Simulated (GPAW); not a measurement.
Planning a run of GPAW 26.7.0 on BaO (P6_3/mmc). The input:

```python
import json
import numpy as np
from gpaw.mpi import world
from gpaw.response.g0w0 import G0W0

gw = G0W0('full.gpw',
    filename='gw',
    kpts=[0, 2],
    bands=(14, 18),
    ecut=80,
    nbands=136,
    integrate_gamma='WS',
    ppa=True)
gw.calculate()
res = {mode: {k: v for k, v in r.items() if k != 'sigma_eskwn'}
       for mode, r in gw.all_results.items()}

if world.rank == 0:
    with open('result.json', 'w') as f:
        json.dump(res, f, default=lambda x: x.tolist())
```

```sh
mpirun -n 4 gpaw python run.py
```

The stored states that it reads are on a 3×3×2 mesh. It takes space group P6_3/mmc (No. 194, hexagonal). Conventional cell: a = 3.819 Å, b = 3.819 Å, c = 6.654 Å, α = 90.00°, β = 90.00°, γ = 120.00°. Nearest to Ba lie 6 O at 2.76 Å. Nearest to O lie 6 Ba at 2.76 Å. Farther neighbours and most contacts between anions are not listed.

Question: Estimate wall time and host memory on 4 MPI ranks of Intel Xeon 6975P-C (Granite Rapids), shared host.

It took 15 s; on shared hardware allow 7.7 s to 31 s. Peak host memory was 1.3 GiB.

The screening grows as filled bands × empty bands × pairs of k points, times the square of the screening basis for the matrix.

[Paths, hosts, dates, memory and timing lines, banners, echoed tables and standing remarks are left out of the program output.]

[Logs are printed without paths, hosts, clocks, repeated set-up lines and the standing remarks that a program may print on its own settings, such as how far it seeks lower states.]

[Runs of the session that timed out or met a known fault of the program may be left out.]

[Hosts, paths, dates, database ids (printed as entryN), source tags and the programs' standing remarks are cut or masked in the printed files.]
